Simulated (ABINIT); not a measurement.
## Te2W (P6_3/mmc): G0W0 in ABINIT against the bands in the self-energy

How does the gap of Te2W (P6_3/mmc) converge in the bands in the self-energy?

Program: ABINIT 10.8.3. Level of theory: PBEsol and many-body steps on it, plane waves. Results are calculated unless marked as measured.

**1. The starting structure**

It takes space group P6_3/mmc (No. 194, hexagonal). Conventional cell: a = 3.562 Å, b = 3.562 Å, c = 14.847 Å, α = 90.00°, β = 90.00°, γ = 120.00°. Te has 3 W at 2.73 Å nearest. Nearest to W lie 6 Te at 2.73 Å. Farther neighbours and most contacts between anions are not listed.

The cell and positions are those that the Materials Project relaxed with its own functionals (PBE, PBE+U or r2SCAN), kept fixed. Spin-orbit coupling is left out unless a step names it.

**2. Screening, 3×3×1 mesh, 416 bands, screening to 176.9 eV**

This step: ABINIT 10.8.3; RPA screening on PBEsol, plane waves, norm-conserving pseudopotentials.

The RPA dielectric matrix is built and inverted for each q.

File run.abi:

```
acell 3*1.0 Angstrom
rprim 
  3.561546647824 -0.000000000006 0.000000000000
  -1.780773323907 3.084389873782 0.000000000000
  0.000000000000 0.000000000000 14.847225700000
ntypat 2
znucl 52 74
natom 6
typat 1 1 1 1 2 2
xred 
  0.333333333333 0.666666666667 0.870815100000
  0.666666666667 0.333333333333 0.129184900000
  0.666666666667 0.333333333333 0.370815100000
  0.333333333333 0.666666666667 0.629184900000
  0.333333333333 0.666666666667 0.250000000000
  0.666666666667 0.333333333333 0.750000000000
pp_dirpath "pseudos"
pseudos "Te.upf, W.upf"
ecut 34
ngkpt 3 3 1
nshiftk 1
shiftk 0 0 0
kptopt 1
chksymbreak 0
istwfk *1
occopt 1
irdwfk 1
optdriver 3
nband 416
ecuteps 6.5
inclvkb 2
awtr 1
symchi 1
indata_prefix "in"
outdata_prefix "out"
tmpdata_prefix "tmp"
```

The run is started by

```
$ OMP_NUM_THREADS=1 mpirun -n 4 abinit run.abi > log
```

The program printed:

```text
.Version 10.8.3 of ABINIT. v10.8.2 released Aug 2026.

 Symmetries : space group P6_3/m m c (#194); Bravais hP (primitive hexag.)
[... echo of the input left out ...]
== DATASET  1 ==================================================================
-   mpi_nproc: 4, omp_nthreads: 1 (-1 if OMP is not activated)

--- !DatasetInfo
iteration_state: {dtset: 1, }
dimensions: {natom: 6, nkpt: 3, mband: 416, nsppol: 1, nspinor: 1, nspden: 1, mpw: 10443, }
cutoff_energies: {ecut:  34.0, pawecutdg:  -1.0, }
electrons: {nelect:   9.20000000E+01, charge:   0.00000000E+00, occopt:   1.00000000E+00, tsmear:   1.00000000E-02, }

 SCREENING: Calculation of the susceptibility and dielectric matrices

 Based on a program developped by R.W. Godby, V. Olevano, G. Onida, and L. Reining.
 Incorporated in ABINIT by V. Olevano, G.-M. Rignanese, and M. Torrent.
.Using double precision arithmetic ; gwpc =  8

[... cell and pseudopotentials left out ...]
--------------------------------------------------------------------------------

 ==== K-mesh for the wavefunctions ====
 Number of points in the irreducible wedge :     3
[... list of points left out ...]
 Together with 24 symmetry operations and time-reversal symmetry
 yields     9 points in the full Brillouin Zone.

 ==== Q-mesh for the screening function ====
 Number of points in the irreducible wedge :     3
[... list of points left out ...]
 Together with 24 symmetry operations and time-reversal symmetry
 yields     9 points in the full Brillouin Zone.

 setmesh: FFT mesh size selected  =    24x   24x  108
          total number of points  =        62208

 vcoul_init : cutoff-mode = AUXILIARY_FUNCTION
 q-points for optical limit:   1
     1)      0.000010    0.000020    0.000030

- screening: taking advantage of time-reversal symmetry
- Maximum band index for partially occupied states nbvw = 46
- Remaining bands to be divided among processors   nbcw = 370
- Number of bands treated by each node ~92

 Number of electrons calculated from density =   92.0000; Expected =   92.0000
 average of density, n =  0.083587
 r_s =    1.4188
 omega_plasma =   27.8885 [eV]

 calculating chi0 at frequencies [eV] :
  1    0.000000E+00    0.000000E+00
  2    0.000000E+00    2.788846E+01

--------------------------------------------------------------------------------
  q-point number  1        q = ( 0.000000, 0.000000, 0.000000) [r.l.u.]
--------------------------------------------------------------------------------
[... chi0 elements left out ...]
 For q-point:  0.000010 0.000020 0.000030
  dielectric constant =  27.5331
  dielectric constant without local fields =  32.0824

  Average fulfillment of the sum rule on Im[epsilon] for q-point    1 :    104.51  [%]
[... wings left out ...]
  q-point number  2        q = ( 0.333333, 0.000000, 0.000000) [r.l.u.]
--------------------------------------------------------------------------------
[... chi0 elements left out ...]
  Average fulfillment of the sum rule on Im[epsilon] for q-point    2 :     98.80  [%]

 [... 1 further q-points ...]
```

Elapsed: 5.5 min, on 4 MPI ranks of Arm Neoverse V1, shared host; peak memory 2.8 GiB.

This step gave:

```yaml
eps_infinity_with_local_fields_on_this_mesh_along_the_program_s_q_direction: 27.53
the_same_without_local_fields: 32.08
plasma_frequency: 27.89 eV
plane_waves_in_the_screening_matrix: 849
```

Local fields lower ε∞ by 14 %. On a Γ-centred mesh this coarse the value itself is usually too large, while a short band sum pulls it down.

**3. 54 bands**

This step: G0W0 on PBEsol, plane waves, norm-conserving pseudopotentials.

Edit run.abi of step 2 so:

```diff
@@ -27,8 +27,17 @@
 irdwfk 1
-optdriver 3
-nband 416
+optdriver 4
+nband 54
+gwcalctyp 0
+ecutsigx 34
+symsigma 1
+nkptgw 2
+kptgw 
+  0.3333333333 0.3333333333 0.0000000000
+  0.0000000000 0.0000000000 0.0000000000
+bdgw 
+  45 48
+  45 48
 ecuteps 6.5
-inclvkb 2
-awtr 1
-symchi 1
+irdscr 1
+ppmodel 1
 indata_prefix "in"
```

The program printed:

```text
.Version 10.8.3 of ABINIT. v10.8.2 released Aug 2026.

 Symmetries : space group P6_3/m m c (#194); Bravais hP (primitive hexag.)
[... echo of the input left out ...]
== DATASET  1 ==================================================================
-   mpi_nproc: 4, omp_nthreads: 1 (-1 if OMP is not activated)

--- !DatasetInfo
iteration_state: {dtset: 1, }
dimensions: {natom: 6, nkpt: 3, mband: 54, nsppol: 1, nspinor: 1, nspden: 1, mpw: 10443, }
cutoff_energies: {ecut:  34.0, pawecutdg:  -1.0, }
electrons: {nelect:   9.20000000E+01, charge:   0.00000000E+00, occopt:   1.00000000E+00, tsmear:   1.00000000E-02, }

 SIGMA: Calculation of the GW corrections

 Based on a program developped by R.W. Godby, V. Olevano, G. Onida, and L. Reining.
 Incorporated in ABINIT by V. Olevano, G.-M. Rignanese, and M. Torrent.
.Using double precision arithmetic ; gwpc =  8

[... cell and pseudopotentials left out ...]
--------------------------------------------------------------------------------

 ==== K-mesh for the wavefunctions ====
 Number of points in the irreducible wedge :     3
[... list of points left out ...]
 Together with 24 symmetry operations and time-reversal symmetry
 yields     9 points in the full Brillouin Zone.

 ==== Q-mesh for screening function ====
 Number of points in the irreducible wedge :     3
[... list of points left out ...]
 Together with 24 symmetry operations and time-reversal symmetry
 yields     9 points in the full Brillouin Zone.

 vcoul_init : cutoff-mode = AUXILIARY_FUNCTION
 q-points for optical limit:   1
     1)      0.000010    0.000020    0.000030
 setmesh: FFT mesh size selected  =    32x   32x  150
          total number of points  =       153600

 Number of electrons calculated from density =   92.0000; Expected =   92.0000
 average of density, n =  0.083587
 r_s =    1.4188
 omega_plasma =   27.8885 [eV]

 === KS Band Gaps ===
  >>>> For spin  1
   Minimum direct gap =   0.9397 [eV], located at k-point      :   0.3333  0.3333  0.0000
   Fundamental gap    =   0.9397 [eV], Top of valence bands at :   0.3333  0.3333  0.0000
                                       Bottom of conduction at :   0.3333  0.3333  0.0000
 SIGMA fundamental parameters:
 PLASMON POLE MODEL  1
 number of plane-waves for SigmaX                10399
 number of plane-waves for SigmaC and W            849
 number of plane-waves for wavefunctions         10399
 number of bands                                    54
 number of independent spin polarizations            1
 number of spinorial components                      1
 number of k-points in IBZ                           3
 number of q-points in IBZ                           3
 number of symmetry operations                      24
 number of k-points in BZ                            9
 number of q-points in BZ                            9
 number of frequencies for dSigma/dE                 9
 frequency step for dSigma/dE [eV]                0.25
 number of omega for Sigma on real axis              0
 max omega for Sigma on real axis  [eV]           0.00
 zcut for avoiding poles [eV]                     0.10

 EPSILON^-1 parameters (SCR file):
 dimension of the eps^-1 matrix on file            849
 dimension of the eps^-1 matrix used               849
 number of plane-waves for wavefunctions         10399
 number of bands                                   416
 number of q-points in IBZ                           3
 number of frequencies                               2
 number of real frequencies                          1
 number of imag frequencies                          1

 matrix elements of self-energy operator (all in [eV])

 Perturbative Calculation

--- !SelfEnergy_ee
iteration_state: {dtset: 1, }
kpoint     : [   0.333,    0.333,    0.000, ]
spin       : 1
KS_gap     :    0.940
QP_gap     :    1.803
Delta_QP_KS:    0.864
data: !SigmaeeData |
     Band     E0 <VxcDFT>   SigX SigC(E0)      Z dSigC/dE  Sig(E)    E-E0       E
       45   7.168 -14.377 -15.386   3.073   0.805  -0.243 -12.716   1.661   8.829
       46   7.323 -14.879 -15.848   3.097   0.803  -0.245 -13.170   1.708   9.031
       47   8.263 -15.555 -10.612  -1.744   0.804  -0.244 -12.982   2.572  10.835
       48   8.263 -15.555 -10.612  -1.744   0.804  -0.244 -12.982   2.572  10.835

--- !SelfEnergy_ee
iteration_state: {dtset: 1, }
kpoint     : [   0.000,    0.000,    0.000, ]
spin       : 1
KS_gap     :    3.023
QP_gap     :    3.040
Delta_QP_KS:    0.016
data: !SigmaeeData |
     Band     E0 <VxcDFT>   SigX SigC(E0)      Z dSigC/dE  Sig(E)    E-E0       E
       45   6.478 -13.801 -14.633   2.889   0.807  -0.239 -12.141   1.660   8.137
       46   7.254 -15.013 -15.556   2.856   0.808  -0.237 -13.143   1.870   9.124
       47  10.277 -13.982 -10.386  -1.309   0.825  -0.212 -12.095   1.887  12.164
       48  10.277 -13.982 -10.386  -1.309   0.825  -0.212 -12.095   1.887  12.164

== END DATASET(S) ==============================================================
================================================================================

 -outvars: echo values of variables after computation  --------
           etotal      0.0000000000E+00
            nband          54
             nkpt           3
          spgroup         194
 [... the other variables as echoed above ...]

 Calculation completed.
```

Run time: 20 s. Hardware: 4 MPI ranks; peak memory 1.5 GiB.

This step gave:

```
G0W0 gap on the points computed              : 1.711 eV
starting gap on the mesh                     : 0.9396 eV
k of the valence top                         : 0, 0, 0
k of the conduction bottom                   : 0.3333, 0.3333, 0
Z at the valence top                         : 0.808
Z at the conduction bottom                   : 0.804
least direct G0W0 gap on the computed points : 1.804 eV
```

**4. 57 bands**

Edit run.abi of step 3 so:

```diff
@@ -28,3 +28,3 @@
 optdriver 4
-nband 54
+nband 57
 gwcalctyp 0
```

The program printed:

```text
.Version 10.8.3 of ABINIT. v10.8.2 released Aug 2026.

 Symmetries : space group P6_3/m m c (#194); Bravais hP (primitive hexag.)
[... echo of the input left out ...]
== DATASET  1 ==================================================================
-   mpi_nproc: 4, omp_nthreads: 1 (-1 if OMP is not activated)

--- !DatasetInfo
iteration_state: {dtset: 1, }
dimensions: {natom: 6, nkpt: 3, mband: 57, nsppol: 1, nspinor: 1, nspden: 1, mpw: 10443, }
cutoff_energies: {ecut:  34.0, pawecutdg:  -1.0, }
electrons: {nelect:   9.20000000E+01, charge:   0.00000000E+00, occopt:   1.00000000E+00, tsmear:   1.00000000E-02, }

 SIGMA: Calculation of the GW corrections

 Based on a program developped by R.W. Godby, V. Olevano, G. Onida, and L. Reining.
 Incorporated in ABINIT by V. Olevano, G.-M. Rignanese, and M. Torrent.
.Using double precision arithmetic ; gwpc =  8

[... cell and pseudopotentials left out ...]
--------------------------------------------------------------------------------

 ==== K-mesh for the wavefunctions ====
 Number of points in the irreducible wedge :     3
[... list of points left out ...]
 Together with 24 symmetry operations and time-reversal symmetry
 yields     9 points in the full Brillouin Zone.

 ==== Q-mesh for screening function ====
 Number of points in the irreducible wedge :     3
[... list of points left out ...]
 Together with 24 symmetry operations and time-reversal symmetry
 yields     9 points in the full Brillouin Zone.

 vcoul_init : cutoff-mode = AUXILIARY_FUNCTION
 q-points for optical limit:   1
     1)      0.000010    0.000020    0.000030
 setmesh: FFT mesh size selected  =    32x   32x  150
          total number of points  =       153600

 Number of electrons calculated from density =   92.0000; Expected =   92.0000
[...]
number of omega for Sigma on real axis              0
 max omega for Sigma on real axis  [eV]           0.00
 zcut for avoiding poles [eV]                     0.10

 EPSILON^-1 parameters (SCR file):
 dimension of the eps^-1 matrix on file            849
 dimension of the eps^-1 matrix used               849
 number of plane-waves for wavefunctions         10399
 number of bands                                   416
 number of q-points in IBZ                           3
 number of frequencies                               2
 number of real frequencies                          1
 number of imag frequencies                          1

 matrix elements of self-energy operator (all in [eV])

 Perturbative Calculation

--- !SelfEnergy_ee
iteration_state: {dtset: 1, }
kpoint     : [   0.333,    0.333,    0.000, ]
spin       : 1
KS_gap     :    0.940
QP_gap     :    1.668
Delta_QP_KS:    0.728
data: !SigmaeeData |
     Band     E0 <VxcDFT>   SigX SigC(E0)      Z dSigC/dE  Sig(E)    E-E0       E
       45   7.168 -14.377 -15.386   2.846   0.800  -0.251 -12.908   1.468   8.637
       46   7.323 -14.879 -15.848   2.874   0.798  -0.252 -13.358   1.521   8.844
       47   8.263 -15.555 -10.612  -2.117   0.796  -0.257 -13.306   2.249  10.511
[...]
--- !SelfEnergy_ee
iteration_state: {dtset: 1, }
kpoint     : [   0.000,    0.000,    0.000, ]
spin       : 1
KS_gap     :    3.023
QP_gap     :    3.155
Delta_QP_KS:    0.132
data: !SigmaeeData |
     Band     E0 <VxcDFT>   SigX SigC(E0)      Z dSigC/dE  Sig(E)    E-E0       E
[...]
47  10.277 -13.982 -10.386  -1.438   0.822  -0.217 -12.209   1.773  12.050
       48  10.277 -13.982 -10.386  -1.438   0.822  -0.217 -12.209   1.773  12.050

== END DATASET(S) ==============================================================
================================================================================

 -outvars: echo values of variables after computation  --------
           etotal      0.0000000000E+00
            nband          57
             nkpt           3
          spgroup         194
 [... the other variables as echoed above ...]

 Calculation completed.
```

The job ended after 21 s (4 MPI ranks; peak memory 1.5 GiB).

Numbers from this step:

```yaml
g0w0_gap_on_the_points_computed: 1.616 eV
starting_gap_on_the_mesh: 0.9396 eV
k_of_the_valence_top: 0, 0, 0
k_of_the_conduction_bottom: 0.3333, 0.3333, 0
z_at_the_valence_top: 0.803
z_at_the_conduction_bottom: 0.796
least_direct_g0w0_gap_on_the_computed_points: 1.667 eV
```

**5. 79 bands**

Edit run.abi of step 4 so:

```diff
@@ -28,3 +28,3 @@
 optdriver 4
-nband 57
+nband 79
 gwcalctyp 0
```

The program printed:

```text
.Version 10.8.3 of ABINIT. v10.8.2 released Aug 2026.

 Symmetries : space group P6_3/m m c (#194); Bravais hP (primitive hexag.)
[... echo of the input left out ...]
== DATASET  1 ==================================================================
-   mpi_nproc: 4, omp_nthreads: 1 (-1 if OMP is not activated)

--- !DatasetInfo
iteration_state: {dtset: 1, }
dimensions: {natom: 6, nkpt: 3, mband: 79, nsppol: 1, nspinor: 1, nspden: 1, mpw: 10443, }
cutoff_energies: {ecut:  34.0, pawecutdg:  -1.0, }
electrons: {nelect:   9.20000000E+01, charge:   0.00000000E+00, occopt:   1.00000000E+00, tsmear:   1.00000000E-02, }

 SIGMA: Calculation of the GW corrections

 Based on a program developped by R.W. Godby, V. Olevano, G. Onida, and L. Reining.
 Incorporated in ABINIT by V. Olevano, G.-M. Rignanese, and M. Torrent.
.Using double precision arithmetic ; gwpc =  8

[... cell and pseudopotentials left out ...]
--------------------------------------------------------------------------------

 ==== K-mesh for the wavefunctions ====
 Number of points in the irreducible wedge :     3
[... list of points left out ...]
 Together with 24 symmetry operations and time-reversal symmetry
 yields     9 points in the full Brillouin Zone.

 ==== Q-mesh for screening function ====
 Number of points in the irreducible wedge :     3
[... list of points left out ...]
 Together with 24 symmetry operations and time-reversal symmetry
 yields     9 points in the full Brillouin Zone.

 vcoul_init : cutoff-mode = AUXILIARY_FUNCTION
 q-points for optical limit:   1
     1)      0.000010    0.000020    0.000030
 setmesh: FFT mesh size selected  =    32x   32x  150
          total number of points  =       153600

 Number of electrons calculated from density =   92.0000; Expected =   92.0000
[...]
number of omega for Sigma on real axis              0
 max omega for Sigma on real axis  [eV]           0.00
 zcut for avoiding poles [eV]                     0.10

 EPSILON^-1 parameters (SCR file):
 dimension of the eps^-1 matrix on file            849
 dimension of the eps^-1 matrix used               849
 number of plane-waves for wavefunctions         10399
 number of bands                                   416
 number of q-points in IBZ                           3
 number of frequencies                               2
 number of real frequencies                          1
 number of imag frequencies                          1

 matrix elements of self-energy operator (all in [eV])

 Perturbative Calculation

--- !SelfEnergy_ee
iteration_state: {dtset: 1, }
kpoint     : [   0.333,    0.333,    0.000, ]
spin       : 1
KS_gap     :    0.940
QP_gap     :    1.616
Delta_QP_KS:    0.676
data: !SigmaeeData |
     Band     E0 <VxcDFT>   SigX SigC(E0)      Z dSigC/dE  Sig(E)    E-E0       E
       45   7.168 -14.377 -15.386   2.187   0.788  -0.269 -13.449   0.928   8.096
       46   7.323 -14.879 -15.848   2.224   0.787  -0.271 -13.892   0.987   8.310
       47   8.263 -15.555 -10.612  -2.820   0.783  -0.276 -13.891   1.663   9.926
[...]
--- !SelfEnergy_ee
iteration_state: {dtset: 1, }
kpoint     : [   0.000,    0.000,    0.000, ]
spin       : 1
KS_gap     :    3.023
QP_gap     :    3.113
Delta_QP_KS:    0.090
data: !SigmaeeData |
     Band     E0 <VxcDFT>   SigX SigC(E0)      Z dSigC/dE  Sig(E)    E-E0       E
[...]
47  10.277 -13.982 -10.386  -2.208   0.806  -0.240 -12.863   1.119  11.396
       48  10.277 -13.982 -10.386  -2.208   0.806  -0.240 -12.863   1.119  11.396

== END DATASET(S) ==============================================================
================================================================================

 -outvars: echo values of variables after computation  --------
           etotal      0.0000000000E+00
            nband          79
             nkpt           3
          spgroup         194
 [... the other variables as echoed above ...]

 Calculation completed.
```

Wall time 26 s (4 MPI ranks); peak memory 1.5 GiB.

This step gave:

| Property | Result |
| --- | --- |
| G0W0 gap on the points computed | 1.616 eV |
| starting gap on the mesh | 0.9396 eV |
| k of the valence top | 0.3333, 0.3333, 0 |
| k of the conduction bottom | 0.3333, 0.3333, 0 |
| Z at the valence top | 0.787 |
| Z at the conduction bottom | 0.783 |
| least direct G0W0 gap on the computed points | 1.616 eV |

(Part 1 of 2 ends here.)

[Paths, hosts, dates, memory and timing lines, banners, echoed tables and standing remarks are left out of the program output.]

[Logs are printed without paths, hosts, clocks, repeated set-up lines and the standing remarks that a program may print on its own settings, such as how far it seeks lower states.]

[Runs of the session that timed out or met a known fault of the program may be left out.]

[Hosts, paths, dates, database ids (printed as entryN), source tags and the programs' standing remarks are cut or masked in the printed files.]

[G0W0 gaps are taken among the corrected bands and points alone; a level outside them can change the order at an edge.]

[Where the unnamed code stands beside ABINIT at settings called matched, ABINIT's density can come from a denser mesh and the files from another edition; pairs whose starting gaps differed by over 0.03 eV were left out, so agreement reads better than it is.]
